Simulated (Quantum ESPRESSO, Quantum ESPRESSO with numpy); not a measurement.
# Strain and the band edges of H

Wanted: volume and shear deformation potentials of H, with elastic constants from the same runs. The cell was relaxed beforehand at this level; its volume lies 7.4 % over that of the starting entry.

Method: DFT PBEsol, scalar-relativistic, plane waves, PseudoDojo stringent norm-conserving pseudopotentials, in Quantum ESPRESSO 7.5.

Most raw output is cut from this account.

**1. Set-up**

The structure is tetragonal, space group I4/mmm (No. 139). Conventional cell: a = 3.405 Å, b = 3.405 Å, c = 4.368 Å, α = 90.00°, β = 90.00°, γ = 90.00°. Nearest to H lie 1 H at 0.76 Å.

**2. Ground state**

The self-consistent density of the unstrained cell, on which its band runs build.

scf.in

```
&CONTROL
  calculation = 'scf'
  prefix      = 'x'
  outdir      = './tmp'
  pseudo_dir  = './pseudo'
  tprnfor     = .true.
  tstress     = .true.
/
&SYSTEM
  ibrav       = 0
  nat         = 2
  ntyp        = 1
  ecutwfc     = 72.0
  occupations = 'fixed'
  nbnd        = 3
/
&ELECTRONS
  conv_thr         = 1.0d-12
  mixing_beta      = 0.7
  electron_maxstep = 100
/
ATOMIC_SPECIES
 H       1.0080  H.upf
CELL_PARAMETERS angstrom
    -1.702294959    1.702294959    2.183943510
     1.702294959   -1.702294959    2.183943510
     1.702294959    1.702294959   -2.183943510
ATOMIC_POSITIONS crystal
 H      0.913190277   0.913190277   0.000000000
 H      0.086809723   0.086809723   0.000000000
K_POINTS automatic
 8 8 8 0 0 0
```

Run with:

```sh
$ OMP_NUM_THREADS=1 mpirun -n 4 pw.x -nk 4 -in scf.in > scf.out
```

The job ended after 1.8 s (4 MPI ranks of Arm Neoverse V2, shared host; peak memory 0.08 GiB; 6.6 s of CPU time).

Numbers from this step:

```
free energy                  : -31.23 eV
energy per atom              : -15.62 eV
volume per atom              : 12.66 Å³
pressure                     : 0.02067 GPa
gap on the ground-state mesh : 8.813 eV
```

At this level the gap is 8.81 eV on the k-mesh of the self-consistent run, which can miss the band edges.

**3. Effective masses**

The curvature is taken from levels at small steps around each extremum, in 13 directions and at two step lengths.

bands.in

```
&CONTROL
  verbosity = 'high'
  calculation = 'bands'
  prefix      = 'x'
  outdir      = './tmp'
  pseudo_dir  = './pseudo'
/
&SYSTEM
  nbnd = 9
  ibrav       = 0
  nat         = 2
  ntyp        = 1
  ecutwfc     = 72.0
  occupations = 'fixed'
/
&ELECTRONS
  diago_full_acc = .true.
  diago_thr_init = 1.0d-9
  conv_thr         = 1.0d-12
  mixing_beta      = 0.7
  electron_maxstep = 100
/
ATOMIC_SPECIES
 H       1.0080  H.upf
CELL_PARAMETERS angstrom
    -1.702294959    1.702294959    2.183943510
     1.702294959   -1.702294959    2.183943510
     1.702294959    1.702294959   -2.183943510
ATOMIC_POSITIONS crystal
 H      0.913190277   0.913190277   0.000000000
 H      0.086809723   0.086809723   0.000000000
K_POINTS crystal
 212
   0.000000000 -0.500000000  0.000000000 1
  -0.010837146 -0.489162854  0.010837146 1
   0.010837146 -0.510837146  0.010837146 1
   0.013903416 -0.486096584 -0.013903416 1
   0.000000000 -0.500000000  0.015326039 1
  -0.015326039 -0.484673961  0.000000000 1
   0.002168180 -0.482505780 -0.002168180 1
  -0.017494220 -0.502168180  0.017494220 1
      [... 204 more points cut here ...]
```

Run with:

```sh
$ OMP_NUM_THREADS=1 mpirun -n 4 pw.x -nk 4 -in bands.in > bands.out
```

Run time: 6.9 s. Hardware: 4 MPI ranks; peak memory 0.08 GiB.

This step gave:

| Quantity | Value |
| --- | --- |
| gap | 8.813 eV |
| least direct gap at the extrema | 9.511 eV |

Principal masses from central differences at 0.008 and 0.03 1/Å; none where several bands meet, where no mass tensor could be fitted or where the gap at the point is too small for a parabola; 0.04 and 0.08 1/Å away from Γ, extrapolated to zero step, since the plane-wave count jumps with k. Band extrema:

```csv
band,point,k1,k2,k3,valleys in the zone,degeneracy,E - E_VBM (eV),direct gap there (eV),m1 (m_e),m2 (m_e),m3 (m_e),DOS mass of one valley (m_e),conductivity mass (m_e),non-parabolicity (1/eV)
conduction,N,0,-0.5,0,4,1,8.813,9.511,0.489,1.07,1.39,0.9,0.811,-
conduction,Γ-M 0.81,0.4049,0.4049,-0.4049,2,1,9.484,9.696,1.87,2.85,2.85,2.48,2.43,-
valence,M,0.5,-0.5,-0.5,1,1,0,9.528,1.29,6.83,6.83,3.91,2.8,-
valence,P,0.25,0.25,0.25,2,1,-0.3671,11.61,3.73,3.73,10.2,5.22,4.74,-
```

The refined gap is 8.813 eV, within a few meV of the value on the ground-state mesh.

**4. Ground state of the strained cell: uniform, +1 %**

Uniform scaling of the cell gives the volume potentials and the stiffness against it.

The cell differs from the one that the last finished run ended in (a 3.250 → 3.283 Å, b 3.250 → 3.283 Å, c 3.250 → 3.283 Å).

relax.in

```
&CONTROL
  calculation   = 'relax'
  prefix        = 'x'
  outdir        = './tmp'
  pseudo_dir    = './pseudo'
  tprnfor       = .true.
  tstress       = .true.
  forc_conv_thr = 1.5d-04
  etot_conv_thr = 1.0d-06
  nstep         = 40
/
&SYSTEM
  ibrav       = 0
  nat         = 2
  ntyp        = 1
  ecutwfc     = 72.0
  occupations = 'fixed'
  nbnd        = 3
/
&ELECTRONS
  conv_thr         = 1.0d-10
  mixing_beta      = 0.7
  electron_maxstep = 100
/
&IONS
/
ATOMIC_SPECIES
 H       1.0080  H.upf
CELL_PARAMETERS angstrom
    -1.719317909    1.719317909    2.205782945
     1.719317909   -1.719317909    2.205782945
     1.719317909    1.719317909   -2.205782945
ATOMIC_POSITIONS crystal
 H      0.913190277   0.913190277   0.000000000
 H      0.086809723   0.086809723   0.000000000
K_POINTS automatic
 6 6 6 0 0 0
```

Run with:

```sh
$ OMP_NUM_THREADS=1 mpirun -n 4 pw.x -nk 4 -in relax.in > relax.out
```

It took 2.3 s on 4 MPI ranks; peak memory 0.17 GiB; 8.8 s of CPU time.

Relaxation path:

```csv
step,energy less that of the first step (eV),largest force (eV/Å)
1,0.0000,0.2440
2,-0.0008,0.0811
3,-0.0009,0.0019
4,-0.0009,0.0007
```

A gap read on the k-mesh alone can miss the band edges.

The relaxation ends 0.5 meV an atom lower, with a largest force of 6.9e-4 eV/Å.

**5. Strained cell: uniform, +1 %**

The levels at the band extrema in this cell.

bands.in

```
&CONTROL
  verbosity = 'high'
  calculation   = 'bands'
  prefix        = 'x'
  outdir        = './tmp'
  pseudo_dir    = './pseudo'
/
&SYSTEM
  nbnd = 7
  ibrav       = 0
  nat         = 2
  ntyp        = 1
  ecutwfc     = 72.0
  occupations = 'fixed'
/
&ELECTRONS
  diago_full_acc = .true.
  diago_thr_init = 1.0d-9
  conv_thr         = 1.0d-10
  mixing_beta      = 0.7
  electron_maxstep = 100
/
ATOMIC_SPECIES
 H       1.0080  H.upf
CELL_PARAMETERS angstrom
    -1.719317909    1.719317909    2.205782945
     1.719317909   -1.719317909    2.205782945
     1.719317909    1.719317909   -2.205782945
ATOMIC_POSITIONS crystal
 H      0.914053985   0.914053985   0.000000000
 H      0.085946015   0.085946015   0.000000000
K_POINTS crystal
 6
   0.500000000  0.000000000  0.500000000 1
   0.000000000  0.500000000  0.000000000 1
   0.500000000  0.000000000  0.000000000 1
   0.000000000  0.500000000  0.500000000 1
  -0.404875945 -0.404875945  0.404875945 1
   0.500000000  0.500000000  0.500000000 1
```

Run with:

```sh
$ OMP_NUM_THREADS=1 mpirun -n 4 pw.x -nk 4 -in bands.in > bands.out
```

Run time: 0.9 s. Hardware: 4 MPI ranks; peak memory 0.17 GiB; 3.1 s of CPU time.

From the highest filled level of the list; bands 1 to 1 are filled. Levels at the listed points:

```csv
k1,k2,k3,band 1 (eV),band 2 (eV),band 3 (eV),band 4 (eV)
0.5,0,0.5,-0.6601,8.87,16.33,17.81
0,0.5,0,-0.6601,8.87,16.33,17.81
0.5,0,0,-0.6601,8.87,16.33,17.81
0,0.5,0.5,-0.6601,8.87,16.33,17.81
-0.4049,-0.4049,0.4049,-0.1992,9.512,16.01,16.25
0.5,0.5,0.5,0,9.564,15.03,15.98
```

**6. Ground state of the strained cell: uniform, -1 %**

The same strain reversed: the difference of the two runs gives the linear term.

The cell differs from the one that the last finished run ended in (a 3.283 → 3.218 Å, b 3.283 → 3.218 Å, c 3.283 → 3.218 Å).

relax.in: that of step 4 with these lines changed.

```diff
@@ -29,5 +29,5 @@
 CELL_PARAMETERS angstrom
-    -1.719317909    1.719317909    2.205782945
-     1.719317909   -1.719317909    2.205782945
-     1.719317909    1.719317909   -2.205782945
+    -1.685272009    1.685272009    2.162104075
+     1.685272009   -1.685272009    2.162104075
+     1.685272009    1.685272009   -2.162104075
 ATOMIC_POSITIONS crystal
```

Run with:

```sh
$ OMP_NUM_THREADS=1 mpirun -n 4 pw.x -nk 4 -in relax.in > relax.out
```

Elapsed: 2.5 s, on 4 MPI ranks; peak memory 0.17 GiB.

Step by step:

```csv
step,energy less that of the first step (eV),largest force (eV/Å)
1,0.0000,0.2574
2,-0.0008,0.0958
3,-0.0010,0.0023
4,-0.0010,0.0008
```

The relaxation ends 0.5 meV an atom lower, with a largest force of 8.1e-4 eV/Å.

**7. Strained cell: uniform, -1 %**

bands.in: that of step 5 with these lines changed.

```diff
@@ -25,8 +25,8 @@
 CELL_PARAMETERS angstrom
-    -1.719317909    1.719317909    2.205782945
-     1.719317909   -1.719317909    2.205782945
-     1.719317909    1.719317909   -2.205782945
+    -1.685272009    1.685272009    2.162104075
+     1.685272009   -1.685272009    2.162104075
+     1.685272009    1.685272009   -2.162104075
 ATOMIC_POSITIONS crystal
- H      0.914053985   0.914053985   0.000000000
- H      0.085946015   0.085946015   0.000000000
+ H      0.912308409   0.912308409   0.000000000
+ H      0.087691591   0.087691591   0.000000000
 K_POINTS crystal
```

Run with:

```sh
$ OMP_NUM_THREADS=1 mpirun -n 4 pw.x -nk 4 -in bands.in > bands.out
```

It took 0.91 s on 4 MPI ranks; peak memory 0.17 GiB; 3.2 s of CPU time.

From the highest filled level of the list; bands 1 to 1 are filled. Levels at the listed points:

```csv
k1,k2,k3,band 1 (eV),band 2 (eV),band 3 (eV),band 4 (eV)
0.5,0,0.5,-0.7376,8.752,16.63,18.13
0,0.5,0,-0.7376,8.752,16.63,18.13
0.5,0,0,-0.7376,8.752,16.63,18.13
0,0.5,0.5,-0.7376,8.752,16.63,18.13
-0.4049,-0.4049,0.4049,-0.2266,9.455,16.17,16.46
0.5,0.5,0.5,0,9.49,15.13,16.18
```

**8. Ground state of the strained cell: along x, +1 %**

A stretch along x gives the potentials and stresses for that axis.

The cell differs from the one that the last finished run ended in (a 3.218 → 3.259 Å, b 3.218 → 3.259 Å, c 3.218 → 3.259 Å, α 116.8 → 116.3°, γ 95.6 → 95.9°).

relax.in: that of step 6 with these lines changed.

```diff
@@ -29,5 +29,5 @@
 CELL_PARAMETERS angstrom
-    -1.685272009    1.685272009    2.162104075
-     1.685272009   -1.685272009    2.162104075
-     1.685272009    1.685272009   -2.162104075
+    -1.719317909    1.702294959    2.183943510
+     1.719317909   -1.702294959    2.183943510
+     1.719317909    1.702294959   -2.183943510
 ATOMIC_POSITIONS crystal
```

Run with:

```sh
$ OMP_NUM_THREADS=1 mpirun -n 4 pw.x -nk 4 -in relax.in > relax.out
```

Run time: 1.5 s. Hardware: 4 MPI ranks; peak memory 0.17 GiB; 5.5 s of CPU time.

No atom moved by 0.005 Å in the relaxation.

**9. Strained cell: along x, +1 %**

bands.in: that of step 7 with these lines changed.

```diff
@@ -25,8 +25,8 @@
 CELL_PARAMETERS angstrom
-    -1.685272009    1.685272009    2.162104075
-     1.685272009   -1.685272009    2.162104075
-     1.685272009    1.685272009   -2.162104075
+    -1.719317909    1.702294959    2.183943510
+     1.719317909   -1.702294959    2.183943510
+     1.719317909    1.702294959   -2.183943510
 ATOMIC_POSITIONS crystal
- H      0.912308409   0.912308409   0.000000000
- H      0.087691591   0.087691591   0.000000000
+ H      0.913190277   0.913190277   0.000000000
+ H      0.086809723   0.086809723   0.000000000
 K_POINTS crystal
```

Run with:

```sh
$ OMP_NUM_THREADS=1 mpirun -n 4 pw.x -nk 4 -in bands.in > bands.out
```

It took 0.89 s on 4 MPI ranks; peak memory 0.17 GiB; 3.1 s of CPU time.

From the highest filled level of the list; bands 1 to 1 are filled. Levels at the listed points:

```csv
k1,k2,k3,band 1 (eV),band 2 (eV),band 3 (eV),band 4 (eV)
0.5,0,0.5,-0.7006,8.799,16.44,17.96
0,0.5,0,-0.7006,8.799,16.44,17.96
0.5,0,0,-0.6794,8.848,16.4,17.89
0,0.5,0.5,-0.6794,8.848,16.4,17.89
-0.4049,-0.4049,0.4049,-0.2074,9.507,16.08,16.17
0.5,0.5,0.5,0,9.569,15.06,15.89
```

**10. Ground state of the strained cell: along x, -1 %**

The opposite sign, so that central differences cancel the even orders.

The cell differs from the one that the last finished run ended in (a 3.259 → 3.242 Å, b 3.259 → 3.242 Å, c 3.259 → 3.242 Å, α 116.3 → 117.3°, β 117.0 → 116.6°, γ 95.9 → 95.3°).

relax.in: that of step 8 with these lines changed.

```diff
@@ -29,5 +29,5 @@
 CELL_PARAMETERS angstrom
-    -1.719317909    1.702294959    2.183943510
-     1.719317909   -1.702294959    2.183943510
-     1.719317909    1.702294959   -2.183943510
+    -1.685272009    1.702294959    2.183943510
+     1.685272009   -1.702294959    2.183943510
+     1.685272009    1.702294959   -2.183943510
 ATOMIC_POSITIONS crystal
```

Run with:

```sh
$ OMP_NUM_THREADS=1 mpirun -n 4 pw.x -nk 4 -in relax.in > relax.out
```

The job ended after 1.5 s (4 MPI ranks; peak memory 0.17 GiB).

Hardly anything moved in the relaxation; the energy changed by under 0.2 meV an atom.

**11. Strained cell: along x, -1 %**

bands.in: that of step 9 with these lines changed.

```diff
@@ -25,5 +25,5 @@
 CELL_PARAMETERS angstrom
-    -1.719317909    1.702294959    2.183943510
-     1.719317909   -1.702294959    2.183943510
-     1.719317909    1.702294959   -2.183943510
+    -1.685272009    1.702294959    2.183943510
+     1.685272009   -1.702294959    2.183943510
+     1.685272009    1.702294959   -2.183943510
 ATOMIC_POSITIONS crystal
```

Run with:

```sh
$ OMP_NUM_THREADS=1 mpirun -n 4 pw.x -nk 4 -in bands.in > bands.out
```

Elapsed: 0.95 s, on 4 MPI ranks; peak memory 0.17 GiB; 3.3 s of CPU time.

From the highest filled level of the list; bands 1 to 1 are filled. Levels at the listed points:

```csv
k1,k2,k3,band 1 (eV),band 2 (eV),band 3 (eV),band 4 (eV)
0.5,0,0.5,-0.6935,8.828,16.52,17.98
0,0.5,0,-0.6935,8.828,16.52,17.98
0.5,0,0,-0.7161,8.778,16.57,18.05
0,0.5,0.5,-0.7161,8.778,16.57,18.05
-0.4049,-0.4049,0.4049,-0.2175,9.46,16.1,16.32
0.5,0.5,0.5,0,9.487,15.1,16.04
```

**12. Ground state of the strained cell: along z, +1 %**

A stretch along z gives the potentials and stresses for that axis.

The cell differs from the one that the last finished run ended in (a 3.242 → 3.265 Å, b 3.242 → 3.265 Å, c 3.242 → 3.265 Å, β 116.6 → 117.2°, γ 95.3 → 95.0°).

relax.in: that of step 10 with these lines changed.

```diff
@@ -29,5 +29,5 @@
 CELL_PARAMETERS angstrom
-    -1.685272009    1.702294959    2.183943510
-     1.685272009   -1.702294959    2.183943510
-     1.685272009    1.702294959   -2.183943510
+    -1.702294959    1.702294959    2.205782945
+     1.702294959   -1.702294959    2.205782945
+     1.702294959    1.702294959   -2.205782945
 ATOMIC_POSITIONS crystal
```

Run with:

```sh
$ OMP_NUM_THREADS=1 mpirun -n 4 pw.x -nk 4 -in relax.in > relax.out
```

Elapsed: 2.3 s, on 4 MPI ranks; peak memory 0.17 GiB; 8.8 s of CPU time.

The relaxation ends 0.5 meV an atom lower, with a largest force of 6.9e-4 eV/Å.

**13. Strained cell: along z, +1 %**

bands.in: that of step 11 with these lines changed.

```diff
@@ -25,8 +25,8 @@
 CELL_PARAMETERS angstrom
-    -1.685272009    1.702294959    2.183943510
-     1.685272009   -1.702294959    2.183943510
-     1.685272009    1.702294959   -2.183943510
+    -1.702294959    1.702294959    2.205782945
+     1.702294959   -1.702294959    2.205782945
+     1.702294959    1.702294959   -2.205782945
 ATOMIC_POSITIONS crystal
- H      0.913190277   0.913190277   0.000000000
- H      0.086809723   0.086809723   0.000000000
+ H      0.914050698   0.914050698   0.000000000
+ H      0.085949302   0.085949302   0.000000000
 K_POINTS crystal
```

Run with:

```sh
$ OMP_NUM_THREADS=1 mpirun -n 4 pw.x -nk 4 -in bands.in > bands.out
```

Run time: 0.9 s. Hardware: 4 MPI ranks; peak memory 0.17 GiB; 3.1 s of CPU time.

From the highest filled level of the list; bands 1 to 1 are filled. Levels at the listed points:

```csv
k1,k2,k3,band 1 (eV),band 2 (eV),band 3 (eV),band 4 (eV)
0.5,0,0.5,-0.6737,8.851,16.45,17.89
0,0.5,0,-0.6737,8.851,16.45,17.89
0.5,0,0,-0.6737,8.851,16.45,17.89
0,0.5,0.5,-0.6737,8.851,16.45,17.89
-0.4049,-0.4049,0.4049,-0.2086,9.465,16.03,16.41
0.5,0.5,0.5,0,9.483,15.07,16.14
```

**14. Ground state of the strained cell: along z, -1 %**

The cell differs from the one that the last finished run ended in (a 3.265 → 3.236 Å, b 3.265 → 3.236 Å, c 3.265 → 3.236 Å, α 117.2 → 116.5°, β 117.2 → 116.5°, γ 95.0 → 96.1°).

relax.in: that of step 12 with these lines changed.

```diff
@@ -29,5 +29,5 @@
 CELL_PARAMETERS angstrom
-    -1.702294959    1.702294959    2.205782945
-     1.702294959   -1.702294959    2.205782945
-     1.702294959    1.702294959   -2.205782945
+    -1.702294959    1.702294959    2.162104075
+     1.702294959   -1.702294959    2.162104075
+     1.702294959    1.702294959   -2.162104075
 ATOMIC_POSITIONS crystal
```

Run with:

```sh
$ OMP_NUM_THREADS=1 mpirun -n 4 pw.x -nk 4 -in relax.in > relax.out
```

Run time: 2.2 s. Hardware: 4 MPI ranks; peak memory 0.17 GiB.

The relaxation ends 0.5 meV an atom lower, with a largest force of 8.1e-4 eV/Å.

**15. Strained cell: along z, -1 %**

bands.in: that of step 13 with these lines changed.

```diff
@@ -25,8 +25,8 @@
 CELL_PARAMETERS angstrom
-    -1.702294959    1.702294959    2.205782945
-     1.702294959   -1.702294959    2.205782945
-     1.702294959    1.702294959   -2.205782945
+    -1.702294959    1.702294959    2.162104075
+     1.702294959   -1.702294959    2.162104075
+     1.702294959    1.702294959   -2.162104075
 ATOMIC_POSITIONS crystal
- H      0.914050698   0.914050698   0.000000000
- H      0.085949302   0.085949302   0.000000000
+ H      0.912311907   0.912311907   0.000000000
+ H      0.087688093   0.087688093   0.000000000
 K_POINTS crystal
```

Run with:

```sh
$ OMP_NUM_THREADS=1 mpirun -n 4 pw.x -nk 4 -in bands.in > bands.out
```

Wall time 0.89 s (4 MPI ranks); peak memory 0.17 GiB; 3.1 s of CPU time.

From the highest filled level of the list; bands 1 to 1 are filled. Levels at the listed points:

```csv
k1,k2,k3,band 1 (eV),band 2 (eV),band 3 (eV),band 4 (eV)
0.5,0,0.5,-0.7216,8.775,16.5,18.05
0,0.5,0,-0.7216,8.775,16.5,18.05
0.5,0,0,-0.7216,8.775,16.5,18.05
0,0.5,0.5,-0.7216,8.775,16.5,18.05
-0.4049,-0.4049,0.4049,-0.2159,9.503,16.15,16.31
0.5,0.5,0.5,0,9.575,15.09,16.03
```

**16. Deformation potentials**

Levels of different cells share no zero. Differences between bands need none; single edges are taken against the potential at the nuclei.

This step: DFT PBEsol, scalar-relativistic, plane waves, PseudoDojo stringent norm-conserving pseudopotentials (Quantum ESPRESSO with numpy post-processing).

This step gave:

```yaml
modulus_for_uniform_scaling_voigt: 0.6 GPa
conduction_volume_potential: 0.585 eV, from the electrostatic potential at the nuclei
valence_volume_potential: -1.384 eV, from the electrostatic potential at the nuclei
longitudinal_constants: 1.3, 1.3, 1.3 GPa, along x, y and z of the run's Cartesian frame, ions relaxed
effective_acoustic_potentials: 1.95, 1.94 eV, electrons and holes, as the scattering model takes them: the volume part, with a shear part where a uniaxial potential or b and d were obtained; below cubic symmetry the r.m.s. over the strain directions that were run, each counted once
bulk_modulus: 0.6 GPa
volume_deformation_potential_of_the_gap: 1.97 eV, dE_gap/dlnV
```

Central differences at +-0.01; hydro per unit volume strain; mean over a degenerate set; potential at the nuclei: smooth potential under a Gaussian of 0.2 Å, mean over atoms; neither reference gives absolute potentials. Deformation, by row:

```csv
strain,band,point,kx (Å⁻¹),ky (Å⁻¹),kz (Å⁻¹),"dE/d(strain), from the electrostatic potential at the nuclei (eV)",the same from the deepest semicore band (eV),lowest branch less the mean (eV),highest branch less the mean (eV)
hydro,conduction,N,0.923,0,-0.719,0.585,-,-,-
hydro,conduction,Γ-M 0.81,0,0,-1.165,-0.437,-,-,-
hydro,valence,M,0,0,-1.438,-1.384,-,-,-
xx,conduction,N,0.923,0,-0.719,-2.198,-,-,-
xx,conduction,N,0,0.923,0.719,2.772,-,-,-
xx,conduction,Γ-M 0.81,0,0,-1.165,1.607,-,-,-
xx,valence,M,0,0,-1.438,-0.746,-,-,-
zz,conduction,N,0.923,0,-0.719,1.163,-,-,-
zz,conduction,Γ-M 0.81,0,0,-1.165,-4.545,-,-,-
zz,valence,M,0,0,-1.438,-2.644,-,-,-
```

One per cent more volume, by uniform scaling, moves the gap of 8.81 eV by +20 meV.

**17. Summary of results**

```json
{
  "modulus for uniform scaling (Voigt)": "0.6 GPa",
  "conduction volume potential": "0.585 eV, from the electrostatic potential at the nuclei",
  "valence volume potential": "-1.384 eV, from the electrostatic potential at the nuclei",
  "longitudinal constants": "1.3, 1.3, 1.3 GPa, along x, y and z of the run's Cartesian frame, ions relaxed",
  "effective acoustic potentials": "1.95, 1.94 eV, electrons and holes, as the scattering model takes them: the volume part, with a shear part where a uniaxial potential or b and d were obtained; below cubic symmetry the r.m.s. over the strain directions that were run, each counted once",
  "bulk modulus": "0.6 GPa",
  "volume deformation potential of the gap": "1.97 eV, dE_gap/dlnV"
}
```

The gap changes by 1.97 eV per unit of uniform volume strain; no pressure coefficient is given, since the simple scheme used here fails for monoclinic and triclinic cells, for very soft cells and where levels near the edge can cross. Uniform shrinking of the cell narrows the gap. Differences between bands need no reference. Shifts of a single edge depend on the reference, and the one used here is not absolute.

[Launcher and loader lines and one remark on files are left out of these logs.]

[Logs are printed without paths, hosts, clocks, repeated set-up lines and the standing remarks that a program may print on its own settings, such as how far it seeks lower states.]

[Hosts, paths, dates, database ids (printed as entryN), source tags and the programs' standing remarks are cut or masked in the printed files.]
